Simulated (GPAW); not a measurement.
# SrCo2As2: which magnetic order is lowest

Wanted: the moments of SrCo2As2 and the energy of each order that was tried.

Method: PBE; plane waves with GPAW's PAW setups, scalar-relativistic, in GPAW 26.7.0.

## (1) Set-up

It takes space group I4/mmm (No. 139, tetragonal). Conventional cell: a = 3.982 Å, b = 3.982 Å, c = 11.449 Å, α = 90.00°, β = 90.00°, γ = 90.00°. Nearest to Sr lie 8 As at 3.29 Å and 8 Co at 3.49 Å. Nearest to Co lie 4 As at 2.30 Å and 4 Co at 2.82 Å and 4 Sr at 3.49 Å. As has 4 Co at 2.30 Å and 4 Sr at 3.29 Å nearest. Farther neighbours are not listed.

As a file:

```cif
data_structure
_symmetry_space_group_name_H-M 'P 1'
_symmetry_Int_Tables_number 1
_cell_length_a 6.3792
_cell_length_b 6.3792
_cell_length_c 6.3792
_cell_angle_alpha 143.632
_cell_angle_beta 143.632
_cell_angle_gamma 52.378
_cell_volume 90.75
loop_
_atom_site_label
_atom_site_type_symbol
_atom_site_fract_x
_atom_site_fract_y
_atom_site_fract_z
_atom_site_occupancy
Sr1 Sr 0.00000 0.00000 0.00000 1
Co2 Co 0.75000 0.25000 0.50000 1
Co3 Co 0.25000 0.75000 0.50000 1
As4 As 0.35135 0.35135 0.00000 1
As5 As 0.64865 0.64865 0.00000 1
```

The cell comes from a database of computed structures and need not be the stable phase.

## (2) Start 1: ferro ++

The parallel start comes first: it fits the smallest cell, keeps the most symmetry and shows whether parallel moments form.

File order1.py:

```python
import json
import numpy as np
from ase import Atoms
from ase.parallel import paropen, parprint
from gpaw import GPAW

atoms = Atoms(['Sr', 'Co', 'Co', 'As', 'As'],
    cell=[[-1.9907573, 1.9907573, 5.72436318],
         [1.9907573, -1.9907573, 5.72436318],
         [1.9907573, 1.9907573, -5.72436318]],
    scaled_positions=[[0.0, 0.0, 0.0],
         [0.75, 0.25, 0.5],
         [0.25, 0.75, 0.5],
         [0.35135471, 0.35135471, 0.0],
         [0.64864529, 0.64864529, 0.0]],
    pbc=True,
    magmoms=[0.0, 2.0, 2.0, 0.0, 0.0])
atoms.calc = GPAW(mode={'name': 'pw', 'ecut': 550},
    xc='PBE',
    kpts={'size': (12, 12, 12), 'gamma': True},
    occupations={'name': 'fermi-dirac', 'width': 0.05},
    convergence={'density': 1e-05, 'energy': 1e-05},
    maxiter=200,
    symmetry={'tolerance': 1e-4},
    txt='order1.txt')
e = atoms.get_potential_energy(force_consistent=True)
res = {'free_energy': e, 'energy_sigma0': atoms.get_potential_energy(), 'fermi_energy': atoms.calc.get_fermi_level()}
res['moments'] = atoms.get_magnetic_moments().tolist()
res['total'] = atoms.get_magnetic_moment()
parprint('site moments (muB):', np.round(res['moments'], 3))
parprint(f"total moment: {res['total']:.3f} muB")
parprint(f'free energy: {e:.6f} eV')
atoms.calc.write('order1.gpw')
with paropen('results.json', 'w') as f:
    json.dump(res, f)
```

The run is started by

```console
$ OMP_NUM_THREADS=1 mpirun -n 8 gpaw python order1.py > order1.log
```

Numbers of over 12 decimals in the logs are rounded to 6 here.

The program printed:

```text
UserWarning: The angles between your unit-cell vectors are 143.6, 143.6 and 52.4 degrees.  Results may be wrong!  Please Niggli-reduce your unit-cell so that the angles are closer to 90 degrees:

  from ase.build import niggli_reduce
  niggli_reduce(atoms)

UserWarning: The angles between your unit-cell vectors are 143.6, 143.6 and 52.4 degrees.  Results may be wrong!  Please Niggli-reduce your unit-cell so that the angles are closer to 90 degrees:

  from ase.build import niggli_reduce
  niggli_reduce(atoms)

UserWarning: The angles between your unit-cell vectors are 143.6, 143.6 and 52.4 degrees.  Results may be wrong!  Please Niggli-reduce your unit-cell so that the angles are closer to 90 degrees:

  from ase.build import niggli_reduce
  niggli_reduce(atoms)

UserWarning: The angles between your unit-cell vectors are 143.6, 143.6 and 52.4 degrees.  Results may be wrong!  Please Niggli-reduce your unit-cell so that the angles are closer to 90 degrees:

  from ase.build import niggli_reduce
  niggli_reduce(atoms)

UserWarning: The angles between your unit-cell vectors are 143.6, 143.6 and 52.4 degrees.  Results may be wrong!  Please Niggli-reduce your unit-cell so that the angles are closer to 90 degrees:

  from ase.build import niggli_reduce
  niggli_reduce(atoms)

UserWarning: The angles between your unit-cell vectors are 143.6, 143.6 and 52.4 degrees.  Results may be wrong!  Please Niggli-reduce your unit-cell so that the angles are closer to 90 degrees:

  from ase.build import niggli_reduce
  niggli_reduce(atoms)

UserWarning: The angles between your unit-cell vectors are 143.6, 143.6 and 52.4 degrees.  Results may be wrong!  Please Niggli-reduce your unit-cell so that the angles are closer to 90 degrees:

  from ase.build import niggli_reduce
  niggli_reduce(atoms)

UserWarning: The angles between your unit-cell vectors are 143.6, 143.6 and 52.4 degrees.  Results may be wrong!  Please Niggli-reduce your unit-cell so that the angles are closer to 90 degrees:

  from ase.build import niggli_reduce
  niggli_reduce(atoms)

site moments (muB): [0.007 0.549 0.549 0.001 0.001]
total moment: 1.128 muB
free energy: -30.455777 eV

--- order1.txt ---
Input parameters:
  mode=PW(ecut=550),
  convergence={'density': 1e-05, 'energy': 1e-05},
  kpts=MonkhorstPack(size=(12, 12, 12), gamma=True),
  maxiter=200,
  occupations=Occupations(name='fermi-dirac', width=0.05),
  symmetry=Symmetry(tolerance=0.0001),
  xc=XC(name='PBE')

Diagonalizing LCAO Hamiltonian
Converting LCAO to pw mode

       As

       AsCo

            Co

       Sr

Atoms  # Å, Bohr magnetons
|   | symbol |         x |         y |        z |    initial magnetic moments |
|---|--------|-----------|-----------|----------|-----------------------------|
| 0 |     Sr |  0.000000 |  0.000000 | 0.000000 | ( 0.0000,  0.0000,  0.0000) |
| 1 |     Co |  0.000000 |  1.990757 | 2.862182 | ( 0.0000,  0.0000,  2.0000) |
| 2 |     Co |  1.990757 |  0.000000 | 2.862182 | ( 0.0000,  0.0000,  2.0000) |
| 3 |     As |  0.000000 | -0.000000 | 4.022564 | ( 0.0000,  0.0000,  0.0000) |
| 4 |     As | -0.000000 |  0.000000 | 7.426162 | ( 0.0000,  0.0000,  0.0000) |

Unit cell  # Å
| periodic |         x |         y |         z |  lengths |     angles |
|----------|-----------|-----------|-----------|----------|------------|
|      yes | -1.990757 |  1.990757 |  5.724363 | 6.379229 | 143.632119 |
|      yes |  1.990757 | -1.990757 |  5.724363 | 6.379229 | 143.632119 |
|      yes |  1.990757 |  1.990757 | -5.724363 | 6.379229 |  52.377759 |

Number of symmetries: 16

BZ-sampling:
  Number of BZ points: 1728
  Number of IBZ points: 163

  Monkhorst-Pack size: [12, 12, 12]
  Monkhorst-Pack shift: [0.041667, 0.041667, 0.041667]

K-points  # in reciprocal-cell coordinates
|     |                                coordinates |     weight |
|-----|--------------------------------------------|------------|
|   0 | ( -0.00000000,  -0.00000000,  -0.00000000) | 0.00057870 |
|   1 | (  0.08333333,  -0.08333333,  -0.00000000) | 0.00231481 |
|   2 | (  0.08333333,  -0.08333333,   0.08333333) | 0.00231481 |
|   3 | (  0.08333333,  -0.00000000,  -0.00000000) | 0.00462963 |
|   4 | (  0.08333333,   0.08333333,  -0.08333333) | 0.00115741 |
|   5 | (  0.16666667,  -0.16666667,  -0.00000000) | 0.00231481 |
|   6 | (  0.16666667,  -0.16666667,   0.08333333) | 0.00462963 |
|   7 | (  0.16666667,  -0.16666667,   0.16666667) | 0.00231481 |
|   8 | (  0.16666667,  -0.08333333,  -0.00000000) | 0.00925926 |
|   9 | (  0.16666667,  -0.08333333,   0.08333333) | 0.00462963 |
| ... |                                            |            |
| 162 | (  0.50000000,   0.50000000,   0.50000000) | 0.00057870 |

Plane wave coefficients: 2676
Cutoff: 550.0 eV

Spin-components: 2 (collinear spins)
Bands:           30
Projectors:      27
Spin-degeneracy: 1
Datatype:        complex128

Parallelization:
  kpt:    8
  domain: 1
  band:   1

Density:
  Valence electrons: 38.0
  Components: 2
  Grid points: [35 35 35]
  Charge: 0.0  # |e|

Potential:
  Grid points: [35 35 35]

species:
  Sr:
    name:    Strontium
    Z:       38.0
    valence: 10
    core:    28
    charge:  0.0  # [|e|]
    compensation charges:
      type: gauss
      rc: 0.40  # [Å]
      lmax: 2
    cutoffs:
      filter: 2.39  # [Å]
      core: 1.85  # [Å]
    projectors
    | kind |    occ | energy [eV] | rcut [Å] |
    |------|--------|-------------|----------|
    |   4s |  2.000 |     -40.883 |    1.291 |
    |   5s |  2.000 |      -3.525 |    1.291 |
    |   4p |  6.000 |     -22.826 |    1.291 |
    |    p |        |       4.386 |    1.291 |
    |    d |        |       0.000 |    1.254 |

    Using partial waves for Sr as LCAO basis

  Co:
    name:    Cobalt
    Z:       27.0
    valence: 9
    core:    18
    charge:  0.0  # [|e|]
    compensation charges:
      type: gauss
      rc: 0.32  # [Å]
      lmax: 2
    cutoffs:
      filter: 1.87  # [Å]
      core: 2.55  # [Å]
    projectors
    | kind |    occ | energy [eV] | rcut [Å] |
    |------|--------|-------------|----------|
    |   4s |  2.000 |      -5.469 |    1.005 |
    |   4p |  0.000 |      -1.277 |    1.058 |
    |   3d |  7.000 |      -8.205 |    1.005 |
    |    s |        |      21.742 |    1.005 |
    |    p |        |      25.934 |    1.058 |
    |    d |        |      19.007 |    1.005 |

    Using partial waves for Co as LCAO basis

  As:
    name:    Arsenic
    Z:       33.0
    valence: 5
    core:    28
    charge:  0.0  # [|e|]
    compensation charges:
      type: gauss
      rc: 0.33  # [Å]
      lmax: 2
    cutoffs:
      filter: 1.87  # [Å]
      core: 2.96  # [Å]
    projectors
    | kind |    occ | energy [eV] | rcut [Å] |
    |------|--------|-------------|----------|
    |   4s |  2.000 |     -14.487 |    1.058 |
    |   4p |  3.000 |      -5.196 |    1.058 |
    |    s |        |      12.725 |    1.058 |
    |    p |        |      22.016 |    1.058 |
    |    d |        |       0.000 |    1.058 |

    Using partial waves for As as LCAO basis

Reference energy: -285308.137020  # eV

eigensolver:
  PPCG
  Converge bands: occupied
  niter=2

density mixing:
  MSR1-Mixer
  Pratt-step length: 0.05
  Maximum mixing coefficient: 0.75
  Old densities: 10
  SVD Regularization: 0.005
  Good broyden scale: 1.0
  Trust region scale: 1.0
  Backstep threshold: 4.0
  History deletion threshold: 6.0
  Fourier metric: weight=20.0, sigma=0.015

occupation numbers:
  Fermi-Dirac:
    width: 0.0500  # eV

poisson solver:
  ecut: 4400.0  # eV

xc functional:
  name: PBE with 2 nearest neighbor stencil

convergence criteria:
- Maximum integral of absolute [dens]ity change: 1e-05 electrons / valence electron
- Maximum [total energy] change in last 3 cyles: 1e-05 eV / valence electron
- Maximum integral of absolute [eigenst]ate change: 4e-08 eV^2 / valence electron
maximum number of iterations: 200

SCF iterations
|iter     |      energy | eigst |  dens |  magmom |
|---------|-------------|-------|-------|---------|
|iter:   1|       0s |  -31.568219 | +0.39 |       |  +4.0112|
|iter:   2|      10s |  -30.549147 | -1.33 | -0.80 |  +3.8942|
|iter:   3|      20s |  -30.106141 | -1.60 | -0.93 |  +3.4909|
|iter:   4|      29s |  -30.270802 | -2.29 | -1.15 |  +2.7100|
|iter:   5|      38s |  -30.395905 | -2.38 | -1.36 |  +1.8802|
|iter:   6|      48s |  -30.438615 | -2.64 | -1.79 |  +1.1898|
|iter:   7|      57s |  -30.442905 | -3.49 | -1.98 |  +1.1385|
|iter:   8|      67s |  -30.443480 | -3.88 | -2.33 |  +1.0987|
|iter:   9|      77s |  -30.443577 | -5.21 | -2.84 |  +1.1191|
|iter:  10|      87s |  -30.443597c| -6.04 | -3.28 |  +1.1291|
|iter:  11|      97s |  -30.443596c| -6.54 | -3.83 |  +1.1278|
|iter:  12|     106s |  -30.443594c| -7.40c| -4.29 |  +1.1281|
|iter:  13|     111s |  -30.443594c| -8.15c| -4.99 |  +1.1280|
|iter:  14|     116s |  -30.443594c| -8.53c| -5.46c|  +1.1279|

Converged in 14 steps
Energy contributions relative to reference atoms: (reference = -285308.137020)

Energy contributions:
  Kinetic:          58.358237
  Coulomb:         -47.964749
  Zero:             -0.276055
  External:          0.000000
  Xc:              -40.548842
  Entropy:          -0.024367
  Spinorbit:         0.000000
  ----------------------------
  Free energy:     -30.455777
  Extrapolated:    -30.443594

dipole moment: (-20.966829, -20.966829, 15.350760)  # |e|*Ang

Total magnetic moment: (0.000000, 0.000000, 1.127920)

Local magnetic moments
|        x |        y |        z |
|----------|----------|----------|
| 0.000000 | 0.000000 | 0.006761 |  # Sr   0
| 0.000000 | 0.000000 | 0.549027 |  # Co   1
| 0.000000 | 0.000000 | 0.549027 |  # Co   2
| 0.000000 | 0.000000 | 0.000570 |  # As   3
| 0.000000 | 0.000000 | 0.000570 |  # As   4

Fermi level: 8.421
Eigenvalues  # (at kpt = [-0.000, -0.000, -0.000])
| band index |      eig [eV] | occ [0-1] |      eig [eV] | occ [0-1] |
|------------|---------------|-----------|---------------|-----------|
|          0 |       -27.077 |     1.000 |       -27.071 |     1.000 |
|        ... |               |           |               |           |
|         11 |         5.152 |     1.000 |         5.221 |     1.000 |
|         12 |         5.187 |     1.000 |         6.018 |     1.000 |
|         13 |         6.896 |     1.000 |         7.409 |     1.000 |
|         14 |         7.103 |     1.000 |         7.550 |     1.000 |
|         15 |         7.290 |     1.000 |         7.617 |     1.000 |
|         16 |         7.537 |     1.000 |         7.877 |     1.000 |
|         17 |         7.537 |     1.000 |         7.877 |     1.000 |
|         18 |         7.557 |     1.000 |         8.646 |     0.011 |
|         19 |         9.178 |     0.000 |         9.236 |     0.000 |
|         20 |        10.381 |     0.000 |        10.602 |     0.000 |
|         21 |        10.381 |     0.000 |        10.602 |     0.000 |
|         22 |        11.033 |     0.000 |        11.075 |     0.000 |
|         23 |        11.760 |     0.000 |        11.926 |     0.000 |
|         24 |        12.294 |     0.000 |        12.496 |     0.000 |
|         25 |        12.758 |     0.000 |        12.776 |     0.000 |
|        ... |               |           |               |           |
|         29 |        14.022 |     0.000 |        14.046 |     0.000 |

No gap
No difference between direct/indirect transitions
```

It took 2.2 min on 8 MPI ranks of Arm Neoverse V2, shared host; peak memory 2.5 GiB; 18 min of CPU time.

The program warns that the cell vectors are strongly skewed. A reduced cell would be the safer input.

Spin moment in the augmentation sphere by atom:

| atom | spin moment in the augmentation sphere (μB) |
| --- | --- |
| Sr1 | 0.007 |
| Co2 | 0.549 |
| Co3 | 0.549 |
| As4 | 0.001 |
| As5 | 0.001 |

Read from the output:

| Item | Value |
| --- | --- |
| magnetization | 1.128 μB |
| final state | ferromagnetic |

After 14 cycles the largest moment stands at 0.549 μB.

[end of part 1 of 2]

[Logs and program files are shortened in this print: banners, set-up blocks, solver, clock and traceback lines can be left out without a mark of their own.]

[Logs are printed without paths, hosts, clocks, repeated set-up lines and the standing remarks that a program may print on its own settings, such as how far it seeks lower states.]

[Hosts, paths, dates, database ids (printed as entryN), source tags and the programs' standing remarks are cut or masked in the printed files.]

[Where a cell is said to come from a database of computed structures, the database is the Materials Project.]
